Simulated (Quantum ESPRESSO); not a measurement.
Consider TaC (Fm-3m).

```
Ta C
1.0
     0.00000    2.22300    2.22300
     2.22300    0.00000    2.22300
     2.22300    2.22300    0.00000
Ta C
1 1
Direct
  0.00000 0.00000 0.00000
  0.50000 0.50000 0.50000
```

Absorber: atom 2, with 6 Ta at 2.22 Å (octahedral, site symmetry m-3m). Method: Quantum ESPRESSO XSpectra, PBE, excited-electron core hole (neutral cell), 12-atom cell with 5.4 Å between holes, 6×7×7 k points, dipole transitions, Lorentzian half width 0.3 eV up to 4 eV, rising linearly to 2.5 eV at 25 eV, without spin-orbit coupling.

The database entry behind the starting cell differs from later determinations by our own check (0.1 to 0.3 % short, probably kX units), so it need not match the best structure at ambient conditions.

What does the C K edge look like?

Main maxima up to 24 eV above the zero (height): 2.9 eV (1.70) and 9.0 eV (1.69). A K edge sees empty p states; the first features are C p mixed into the empty d states of the Ta neighbours, and the broad ones above probably into the cations' higher empty bands. The total-energy difference is 289.31 eV. One term is added: -6.71 eV, since the hole is spin-paired here and a spin-polarised one costs that much less in the free atom (computed apart). The photon energy is then 282.60 eV. The functional leaves an error of a few eV in such absolute values.

The C K spectrum (energy from the energy zero of the input (xe0, at the border of filled and empty states); intensity scaled to a mean of 1 over the first 20 eV; the points at xe0, where the cut of filled states can leave a spike, are interpolated):

| E (eV) | intensity |
| --- | --- |
| -2.0 | 0.05 |
| -1.4 | 0.07 |
| -0.8 | 0.13 |
| -0.2 | 0.34 |
| 0.4 | 0.84 |
| 1.0 | 1.09 |
| 1.6 | 1.21 |
| 2.2 | 1.50 |
| 2.8 | 1.67 |
| 3.4 | 1.49 |
| 4.0 | 1.00 |
| 4.6 | 0.86 |
| 5.2 | 0.89 |
| 5.8 | 0.96 |
| 6.4 | 1.08 |
| 7.0 | 1.26 |
| 7.6 | 1.39 |
| 8.2 | 1.55 |
| 8.8 | 1.68 |
| 9.4 | 1.63 |
| 10.0 | 1.45 |
| 10.6 | 1.37 |
| 11.2 | 1.35 |
| 11.8 | 1.23 |
| 12.4 | 1.07 |
| 13.0 | 0.93 |
| 13.6 | 0.80 |
| 14.2 | 0.69 |
| 14.8 | 0.61 |
| 15.4 | 0.57 |
| 16.0 | 0.53 |
| 16.6 | 0.50 |
| 17.2 | 0.45 |
| 17.8 | 0.41 |
| 18.4 | 0.39 |
| 19.0 | 0.38 |
| 19.6 | 0.39 |
| 20.2 | 0.41 |
| 20.8 | 0.41 |
| 21.4 | 0.42 |
| 22.0 | 0.43 |
| 22.6 | 0.45 |
| 23.2 | 0.48 |
| 23.8 | 0.52 |
| 24.4 | 0.56 |
| 25.0 | 0.59 |
| 25.6 | 0.63 |
| 26.2 | 0.67 |
| 26.8 | 0.71 |
| 27.4 | 0.76 |
| 28.0 | 0.80 |
| 28.6 | 0.81 |
| 29.2 | 0.81 |
| 29.8 | 0.78 |
| 30.4 | 0.73 |
| 31.0 | 0.68 |
| 31.6 | 0.62 |

The holes are only 5.4 Å apart, so the shape is probably not converged with cell size; no larger cell was run here. The structure is a published determination, not relaxed.

Measured cost of the runs behind these results (PBE, TaC, cutoff 43 Ry), on shared hosts:

| program | run | atoms | k-mesh | core hole | hardware | wall time |
| --- | --- | --- | --- | --- | --- | --- |
| Quantum ESPRESSO's pw.x | SCF | 2 | 10×10×10 | – | 4 MPI ranks of Intel Xeon 6975P-C (Granite Rapids) | 3.4 s |
| Quantum ESPRESSO's pw.x | SCF | 12 | 5×6×6 | XCH | 4 MPI ranks of Intel Xeon 6975P-C (Granite Rapids) | 65 s |
| Quantum ESPRESSO's xspectra.x | a stored spectrum broadened anew | 12 | 6×7×7 | XCH | 1 thread of Intel Xeon 6975P-C (Granite Rapids) | 6.9 s |

Each time is that of one step. Some steps read the files of earlier runs, which need not all be listed here.

[Banner, clock and machine lines of the logs are left out without a mark of their own.]

[Logs are printed without paths, hosts, clocks, repeated set-up lines and the standing remarks that a program may print on its own settings, such as how far it seeks lower states.]

[Hosts, paths, dates, database ids (printed as entryN), source tags and the programs' standing remarks are cut or masked in the printed files.]

[Lists of maxima count a maximum above −3 eV only where it reaches 4 % of the highest in the window and stands out from its surroundings by 2 % of it (1.5 % where it reaches 55 %); shoulders and weaker maxima are passed over, and of the rest the first, up to two pre-edge ones and the few strongest are named.]

[This study's Quantum ESPRESSO runs used version 7.5.]
